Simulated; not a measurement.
# MgO (Fm-3m): V_O-V_O (F2 centre), q = 0

One charge state (0) of a complex in MgO (Fm-3m), run in a cell of 64 host atoms with 2 O taken out.

Program: an electronic-structure code. Level of theory: plane-wave PAW DFT, PBE; relaxation and single points of a defect supercell. Results are calculated unless marked as measured.

### Step 1. The structure

The cell holds 62 atoms: 32 Mg and 30 O. Cell: a = 8.507 Å, b = 8.507 Å, c = 8.507 Å, α = 90.0°, β = 90.0°, γ = 90.0°. It derives from MgO (space group Fm-3m). Nearest the centre at fractional (0.250, 0.375, 0.375): Mg18 at 1.50 Å, Mg11 at 1.50 Å, O20 at 2.60 Å, O51 at 2.60 Å, Mg32 at 2.60 Å, Mg24 at 2.60 Å, O13 at 2.60 Å, Mg2 at 2.60 Å.

As a file:

```xyz
62
Lattice="8.5074 0.0000 0.0000 0.0000 8.5074 0.0000 0.0000 0.0000 8.5074" Properties=species:S:1:pos:R:3 pbc="T T T"
Mg    0.0000    0.0000    0.0000
Mg    0.0000    2.1268    2.1268
Mg    2.1268    0.0000    2.1268
Mg    2.1268    2.1268    0.0000
O     0.0000    0.0000    2.1268
O     0.0000    2.1268    0.0000
O     2.1268    0.0000    0.0000
Mg    0.0000    0.0000    4.2537
Mg    0.0000    2.1268    6.3805
Mg    2.1268    0.0000    6.3805
Mg    2.1268    2.1268    4.2537
O     0.0000    0.0000    6.3805
O     0.0000    2.1268    4.2537
O     2.1268    0.0000    4.2537
O     2.1268    2.1268    6.3805
Mg    0.0000    4.2537    0.0000
Mg    0.0000    6.3805    2.1268
Mg    2.1268    4.2537    2.1268
Mg    2.1268    6.3805    0.0000
O     0.0000    4.2537    2.1268
O     0.0000    6.3805    0.0000
O     2.1268    4.2537    0.0000
O     2.1268    6.3805    2.1268
Mg    0.0000    4.2537    4.2537
Mg    0.0000    6.3805    6.3805
Mg    2.1268    4.2537    6.3805
Mg    2.1268    6.3805    4.2537
O     0.0000    4.2537    6.3805
O     0.0000    6.3805    4.2537
O     2.1268    6.3805    6.3805
Mg    4.2537    0.0000    0.0000
Mg    4.2537    2.1268    2.1268
Mg    6.3805    0.0000    2.1268
Mg    6.3805    2.1268    0.0000
O     4.2537    0.0000    2.1268
O     4.2537    2.1268    0.0000
O     6.3805    0.0000    0.0000
O     6.3805    2.1268    2.1268
Mg    4.2537    0.0000    4.2537
Mg    4.2537    2.1268    6.3805
Mg    6.3805    0.0000    6.3805
Mg    6.3805    2.1268    4.2537
O     4.2537    0.0000    6.3805
O     4.2537    2.1268    4.2537
O     6.3805    0.0000    4.2537
O     6.3805    2.1268    6.3805
Mg    4.2537    4.2537    0.0000
Mg    4.2537    6.3805    2.1268
Mg    6.3805    4.2537    2.1268
Mg    6.3805    6.3805    0.0000
O     4.2537    4.2537    2.1268
O     4.2537    6.3805    0.0000
O     6.3805    4.2537    0.0000
O     6.3805    6.3805    2.1268
Mg    4.2537    4.2537    4.2537
Mg    4.2537    6.3805    6.3805
Mg    6.3805    4.2537    6.3805
Mg    6.3805    6.3805    4.2537
O     4.2537    4.2537    6.3805
O     4.2537    6.3805    4.2537
O     6.3805    4.2537    4.2537
O     6.3805    6.3805    6.3805
```

The host's dielectric constants go in as inputs: 3.24 for the electrons alone, 11.19 with the ions, computed on the host (DFPT, PBE).

The cell's shortest repeat is 8.5 Å.

The run is spin-polarised, with the moment locked to 2 μB.

### Step 2. Relaxing the atoms, PBE

Random displacements of about 0.05 Å break the site symmetry at the start, so that the relaxation can reach a distorted minimum if there is one. Forces are taken at the zone centre alone. The moment is locked at 2 μB to get this spin state; other moments, where tried, are runs of their own.

q0_M2.relax_smeared/input.yaml

```yaml
crystal:
  lattice:
    - [4.25369418, 0.0, 0.0]
    - [0.0, 4.25369418, 0.0]
    - [0.0, 0.0, 4.25369418]
  atoms:
    - { symbol: Mg, position: [0.0, 0.0, 0.0] }
    - { symbol: Mg, position: [0.0, 0.5, 0.5] }
    - { symbol: Mg, position: [0.5, 0.0, 0.5] }
    - { symbol: Mg, position: [0.5, 0.5, 0.0] }
    - { symbol: O, position: [0.0, 0.0, 0.5] }
    - { symbol: O, position: [0.0, 0.5, 0.0] }
    - { symbol: O, position: [0.5, 0.0, 0.0] }
    - { symbol: O, position: [0.5, 0.5, 0.5] }
  supercell: [2, 2, 2]
  defects: [{ vacancy: 30 }, { vacancy: 7 }]
basis:
  ecutwfc: 420
  xc_grid: 2
hamiltonian:
  xc: pbe
kpoints:
  mp_grid: { grid: [1, 1, 1] }
magnetization:
  spin_polarized: true
  initial_magnetization: 2
  spin_locking: { lock_magnetization: hard }
scf:
  occupations: { method: fermi_dirac, width: 0.01 }
  max_iter: 80
output:
  forces: true
  charged_corrections:
    epsilon: 3.24
    static_epsilon: 11.19
    defect_position: [0.25, 0.375, 0.375]
relax:
  f_tol: 0.01
  max_steps: 80
  random_displacement: { amplitude: 0.05, seed: 974 }
checkpoint:
  write: "../q0_M2.relax_smeared.run"
  compress: false
  write_wavefunctions: true
  write_every: 100000
```

Run with:

```console
dft run input.yaml --threads 4 --pin off --max-ram 9420MiB --backend cpu --events-out ev --progress --plain --runs-dir out
```

Numbers of over 12 decimals in the logs are rounded to 6 here.

The program printed:

```text
[... repeated set-up lines and file paths are left out, and long positions are rounded to six places ...]
Engine: dft, aarch64-unknown-linux-gnu
Pseudopotentials: kind: paw
Pseudopotential: Mg, paw, valence charge 10, recommended cutoff 420 eV (normal), Mg.paw
Pseudopotential: O, paw, valence charge 6, recommended cutoff 420 eV (normal), O.paw
Functional definition: PBE
  parameter kappa = 0.804
  parameter beta = 0.066725
  exchange = pbe_x(kappa = kappa, mu = beta*pi^2/3)
  correlation = pbe_c(beta = beta)
Crystal: 62 atoms, lattice volume = 615.728 Å³
Basis set: ecut = 420 eV, 12053 PW (Γ), exchange–correlation on 120×120×120 points (8 copies of the dense FFT grid, shifted against one another)
Bands: 313, of which v1, the nominal top of the filled ones, is band 250 counted from 1 (249 counted from 0)
Symmetry: 1 space group operations
k-points: 1
Non-local potential: Mg, projectors of the file, l = 0: 3, l = 1: 2, l = 2: 1
Non-local potential: O, projectors of the file, l = 0: 2, l = 1: 2, l = 2: 1
PAW form: soft (Blöchl's): semilocal exchange-correlation on the pseudo side does not see the compensation charge
PAW one-centre angular grid: Mg, 110 points (default); XC on 64 Gauss nodes
PAW one-centre angular grid: O, 110 points (default); XC on 64 Gauss nodes
Initial density: superposition of atomic densities (chi_scale 0.1, normalization cell, long waves kept (reshape's long-wave potential 0.60 eV rms))
Starting moments: Σ|m| = 2 μB on 62 of 62 sites
Initial wavefunctions: pseudopotential atomic-orbital guess
Functional: x = pbe(κ = 0.804, μ = 0.219515), c = pbe(β = 0.066725)
SCF iter   1: F=—  HF=-78668.766314 eV  |F-HF|=—  |Δ(HF+E_count)|=         —  Δρ=3.83e-2 (↑3.33e-2 ↓3.83e-2)  dr2=2.16e1  dr2_m=1.66e-1  M=2.000 μB ∫|m|=2.009 μB  β_m=0.30  ethr=3.10e-3  ⟨swp⟩=6.0  Hψ=2359  notcnv=0  defer=50
preconditioner: auto → Resta (q_TF=auto, 2.635 Å⁻¹)  ε∞=3.5  [insulator: Δε(μ)=0.796 eV  Ē_g=14.893 eV  σ=0.010 eV  W_gap=1.00  n_scr=178 (ndim 8)  ℏωp=23.4 eV  f_vac=0.000  D(μ)=0.00/eV (n_scr^D=0)  ε∞_Penn≈3.5]
spin=Collinear: Resta preconditioning applied to the charge; magnetization (m = ρ↑ − ρ↓) channel mixes plain (no charge-response kernel on spin).
SCF iter   2: F=—  HF=-78666.458096 eV  |F-HF|=—  |Δ(HF+E_count)|=    2.31e0  Δρ=2.63e-2 (↑2.28e-2 ↓2.63e-2)  dr2=1.05e1  dr2_m=8.49e-2  M=2.000 μB ∫|m|=2.010 μB  β_m=0.61  ethr=3.10e-3  ⟨swp⟩=2.0  Hψ=732  notcnv=0  defer=114
SCF iter   3: F=—  HF=-78666.141092 eV  |F-HF|=—  |Δ(HF+E_count)|=   3.17e-1  Δρ=5.28e-3 (↑5.20e-3 ↓5.28e-3)  dr2=3.79e-1  dr2_m=1.15e-3  M=2.000 μB ∫|m|=2.025 μB  β_m=0.66  ethr=2.10e-3  ⟨swp⟩=3.0  Hψ=970  notcnv=0  defer=114
SCF iter   4: F=—  HF=-78666.248064 eV  |F-HF|=—  |Δ(HF+E_count)|=   1.07e-1  Δρ=1.77e-3 (↑1.66e-3 ↓1.77e-3)  dr2=6.98e-2  dr2_m=2.56e-4  M=2.000 μB ∫|m|=2.031 μB  β_m=0.68  ethr=7.58e-5  ⟨swp⟩=2.0  Hψ=875  notcnv=0  defer=115
SCF iter   5: F=—  HF=-78666.263215 eV  |F-HF|=—  |Δ(HF+E_count)|=   1.52e-2  Δρ=4.77e-4 (↑4.44e-4 ↓4.77e-4)  dr2=3.27e-3  dr2_m=2.79e-5  M=2.000 μB ∫|m|=2.034 μB  β_m=0.74  ethr=1.40e-5  ⟨swp⟩=2.0  Hψ=760  notcnv=0  defer=115
SCF iter   6: F=—  HF=-78666.266139 eV  |F-HF|=—  |Δ(HF+E_count)|=   2.92e-3  Δρ=2.23e-4 (↑2.20e-4 ↓2.23e-4)  dr2=7.76e-4  dr2_m=4.25e-6  M=2.000 μB ∫|m|=2.034 μB  β_m=0.73  ethr=6.54e-7  ⟨swp⟩=2.0  Hψ=766  notcnv=0  defer=115
SCF iter   7: F=—  HF=-78666.266226 eV  |F-HF|=—  |Δ(HF+E_count)|=   8.73e-5  Δρ=7.00e-5 (↑6.70e-5 ↓7.00e-5)  dr2=7.58e-5  dr2_m=6.30e-7  M=2.000 μB ∫|m|=2.034 μB  β_m=0.73  ethr=1.55e-7  ⟨swp⟩=2.0  Hψ=756  notcnv=0  defer=115
SCF iter   8: F=—  HF=-78666.266264 eV  |F-HF|=—  |Δ(HF+E_count)|=   3.78e-5  Δρ=1.37e-5 (↑1.30e-5 ↓1.37e-5)  dr2=2.71e-6  dr2_m=7.25e-8  M=2.000 μB ∫|m|=2.034 μB  β_m=0.81  ethr=1.52e-8  ⟨swp⟩=2.0  Hψ=755  notcnv=0  defer=115
SCF iter   9: F=-78666.266267 eV  HF=-78666.266268 eV  |F-HF|=7.92e-7  |Δ(HF+E_count)|=   4.01e-6  Δρ=8.41e-6 (↑8.14e-6 ↓8.41e-6)  dr2=1.24e-6  dr2_m=7.63e-9  M=2.000 μB ∫|m|=2.034 μB  ethr=5.00e-10  ⟨swp⟩=4.0  Hψ=1381  notcnv=0
SCF 1 converged in 9 iterations: F = -78666.266267 eV  dr2 = 1.24e-6
  greatest PAW one-centre occupation: 1.000 electrons in one spin orbital (limit 2), on the Mg atom at site 9 (counted from 0), in its partial waves of l = 0
relax step   1: F+E_penalty+E_count = -78666.26626737 eV  Δ(F+E_penalty+E_count) = +0.000e0 eV  max|allowed force component| = 1.067e0 eV/Å  Δτ_max = 0.0000 Å  (9 SCF iters, dr2 threshold 2.50e-6 eV, accepted)
[... the SCF cycles and remarks between the steps are left out from here to the last step ...]
relax step   2: F+E_penalty+E_count = -78667.02026290 eV  Δ(F+E_penalty+E_count) = -7.540e-1 eV  max|allowed force component| = 6.303e-1 eV/Å  Δτ_max = 0.0766 Å  (5 SCF iters, dr2 threshold 7.12e-5 eV, accepted)
relax step   3: F+E_penalty+E_count = -78667.37073095 eV  Δ(F+E_penalty+E_count) = -3.505e-1 eV  max|allowed force component| = 4.118e-2 eV/Å  Δτ_max = 0.0638 Å  (6 SCF iters, dr2 threshold 2.48e-5 eV, accepted)
relax step   4: F+E_penalty+E_count = -78667.37233169 eV  Δ(F+E_penalty+E_count) = -1.601e-3 eV  max|allowed force component| = 7.733e-3 eV/Å  Δτ_max = 0.0059 Å  (6 SCF iters, dr2 threshold 1.06e-7 eV, accepted)
iter 1 solved again at ethr=6.75e-12 eV; its pass at ethr=3.10e-3 eV (dr2=3.38e-8 eV) is discarded
SCF iter   1: F=—  HF=-78667.372332 eV  |F-HF|=—  |Δ(HF+E_count)|=         —  Δρ=1.38e-6 (↑1.38e-6 ↓1.37e-6)  dr2=3.38e-8  dr2_m=5.22e-10  M=2.000 μB ∫|m|=2.033 μB  β_m=0.30  ethr=6.75e-12  ⟨swp⟩=1.0  Hψ=1734  notcnv=0  defer=116
SCF iter   2: F=-78667.372332 eV  HF=-78667.372332 eV  |F-HF|=1.32e-9  |Δ(HF+E_count)|=   3.62e-9  Δρ=6.38e-7 (↑5.89e-7 ↓6.38e-7)  dr2=6.60e-9  dr2_m=3.60e-10  M=2.000 μB ∫|m|=2.033 μB  ethr=6.75e-12  ⟨swp⟩=3.0  Hψ=1175  notcnv=0
SCF 5 converged in 2 iterations: F = -78667.372332 eV  dr2 = 6.60e-9
relax step   5: F+E_penalty+E_count = -78667.37233170 eV  Δ(F+E_penalty+E_count) = -1.628e-8 eV  max|allowed force component| = 7.732e-3 eV/Å  Δτ_max = 0.0000 Å  (2 SCF iters, accepted)
NSCF: frozen V_eff on 1 k-points
the band table was solved once a step of the walk had ended and its energy, with any forces and stress, was formed, with the checks that follow a solve (2204 applications of the Hamiltonian). They found nothing against the state; [...]
SCF converged after 2 iterations
Magnetization: 2.0000 μB (251.0000 up, 249.0000 down)
Absolute magnetization: 2.0323 μB (∫|ρ↑−ρ↓|, with the PAW one-centre terms)
Spin contamination: 0.0052 ħ² per cell (⟨S²⟩ above its minimum at these occupations)
Per-site moments (μB) at R_I (Å): [(0.00515044, 0.876709), (0.0083086, 0.855296), (0.012182, 0.856808), [... 59 left out ...]
Free energy (F): -78667.372332 eV
Harris-Foulkes:  -78667.372332 eV  (|F-HF|=1.32e-9)
Internal energy: -78667.372332 eV  (E = F + TS)
E sigma→0 (E₀):  -78667.372332 eV
Fermi energy:    11.659845 (↑ 12.928733, ↓ 10.185654) eV
--- Per-component energies (eV) ---
  E_band       = -9676.942058
  E_kinetic    = 7810.072557
  E_local      = -52706.630688  (includes V_loc(G=0)·N_el)
  E_nonlocal   = 4475.553934
  E_hartree    = 18398.977091
  E_xc         = -3212.108510
  E_vxc        = -4116.480796  (∫ρ·V_xc dr)
  E_paw        = -14087.292524  (= ΣΔE_a)
  E_vpaw       = -1937.484969  (= ΣTr[D̂ρ^β])
  E_aug_tail   = 0.073929  (compensation charges beyond the density's cutoff)
  E_ewald      = -39346.018120
  E_smearing   = -0.000000  (= −TS)
  E_closure    = -0.000000  (closes the sum)
  Σ components = -78667.372332   (vs F -78667.372332, Δ=0.00e0)
--- Forces (eV/Å), atoms counted from 1 ---
  atom   1  Mg     0.00182057     0.00033660    -0.00064030
  atom   2  Mg     0.00143121    -0.00326953     0.00066380
  [... 8 atoms left out ...]
  atom  11  Mg    -0.00402153    -0.00598544     0.00289340
  [... 1 atom left out ...]
  atom  13  O      0.00421105     0.00319687    -0.00282844
  [... 4 atoms left out ...]
  atom  18  Mg     0.00342771     0.00426939    -0.00229455
  [... 1 atom left out ...]
  atom  20  O      0.00773049    -0.00446261     0.00221646
  [... 3 atoms left out ...]
  atom  24  Mg     0.00016162     0.00022172     0.00278366
  [... 7 atoms left out ...]
  atom  32  Mg    -0.00002505    -0.00156131    -0.00223578
  [... 11 atoms left out ...]
  atom  44  O     -0.00517802     0.00517089    -0.00358431
  [... 6 atoms left out ...]
  atom  51  O     -0.00642110    -0.00403371     0.00483577
  [... 3 atoms left out ...]
  atom  55  Mg     0.00139770     0.00352964    -0.00206739
  [... 7 atoms left out ...]
  max |Σ_I F_I| component: 4.24e-4 eV/Å
--- Band table (eV) ---
  k-point 0 ↑: bands = ["-64.9745", "-64.9736", "-64.9724", "-64.9715", [... 305 left out ...] "19.3058", "19.3417", "19.3648", "19.4028"]
  k-point 0 ↓: bands = ["-64.9630", "-64.9619", "-64.9617", "-64.9612", [... 305 left out ...] "19.4088", "19.4144", "19.4372", "19.4699"]
--- Relaxed structure (5 steps of the walk, 5 accepted, 0 SCFs on fresh bases) ---
  F+E_penalty+E_count = -78667.37233170 eV   max|allowed force component| = 7.732e-3 eV/Å
  atoms:
    - { symbol: Mg, position: [-0.000444, -0.000556, 0.000195] }
    - { symbol: Mg, position: [-0.006517, 0.250426, 0.251130] }
    [... 8 atoms left out ...]
    - { symbol: Mg, position: [0.249798, 0.246561, 0.502892] }
    [... 1 atom left out ...]
    - { symbol: O, position: [-0.001626, 0.249287, 0.500112] }
    [... 4 atoms left out ...]
    - { symbol: Mg, position: [0.249698, 0.502124, 0.247254] }
    [... 1 atom left out ...]
    - { symbol: O, position: [-0.001689, 0.499400, 0.250022] }
    [... 3 atoms left out ...]
    - { symbol: Mg, position: [-0.006499, 0.498264, 0.498986] }
    [... 7 atoms left out ...]
    - { symbol: Mg, position: [0.505995, 0.250413, 0.251161] }
    [... 11 atoms left out ...]
    - { symbol: O, position: [0.501147, 0.249255, 0.500136] }
    [... 6 atoms left out ...]
    - { symbol: O, position: [0.501159, 0.499388, 0.250004] }
    [... 3 atoms left out ...]
    - { symbol: Mg, position: [0.505970, 0.498232, 0.499034] }
    [... 7 atoms left out ...]
```

Elapsed: 34 s, on 4 threads of Arm Neoverse V1, shared host; peak memory 1.4 GiB.

Step by step:

```csv
step,energy less that of the first step (eV),largest force component (eV/Å)
1,0.0000,1.0670
2,-0.7540,0.6303
3,-1.1045,0.0412
4,-1.1061,0.0077
5,-1.1061,0.0077
```

The atoms that moved most (Å, from the sites as typed, ahead of the random displacement, the mean shift of all atoms taken out):

```csv
atom,dx,dy,dz,length
Mg27,0.000,0.072,0.013,0.073
Mg3,0.000,-0.072,-0.013,0.073
Mg4,0.000,-0.012,-0.072,0.073
Mg26,0.000,0.012,0.072,0.073
Mg2,-0.053,0.009,0.009,0.055
Mg32,0.053,0.009,0.009,0.055
Mg24,-0.053,-0.009,-0.009,0.055
Mg55,0.053,-0.009,-0.009,0.054
```

The largest force component ends at 0.0077 eV/Å, within the tolerance of 0.01 eV/Å. The energy fell by 1.11 eV, counted from the randomly displaced start.

The atoms nearest to the centre after the run:

```csv
atom,distance (Å)
Mg18,1.533
Mg11,1.542
O51,2.611
O20,2.614
O44,2.616
O13,2.619
Mg55,2.637
Mg24,2.641
Mg32,2.641
Mg2,2.645
```

(Continued in part 2 of 2.)

[Logs are printed without paths, hosts, clocks, repeated set-up lines and the standing remarks that a program may print on its own settings, such as how far it seeks lower states.]

[Hosts, paths, dates, database ids (printed as entryN), source tags and the programs' standing remarks are cut or masked in the printed files.]

[A defect's name tells the site on which it was built; relaxed atoms can leave that site.]

[For some hosts the program warned that the k-mesh of the response run may be too coarse for force constants and the static dielectric constant; such warnings are not shown here.]
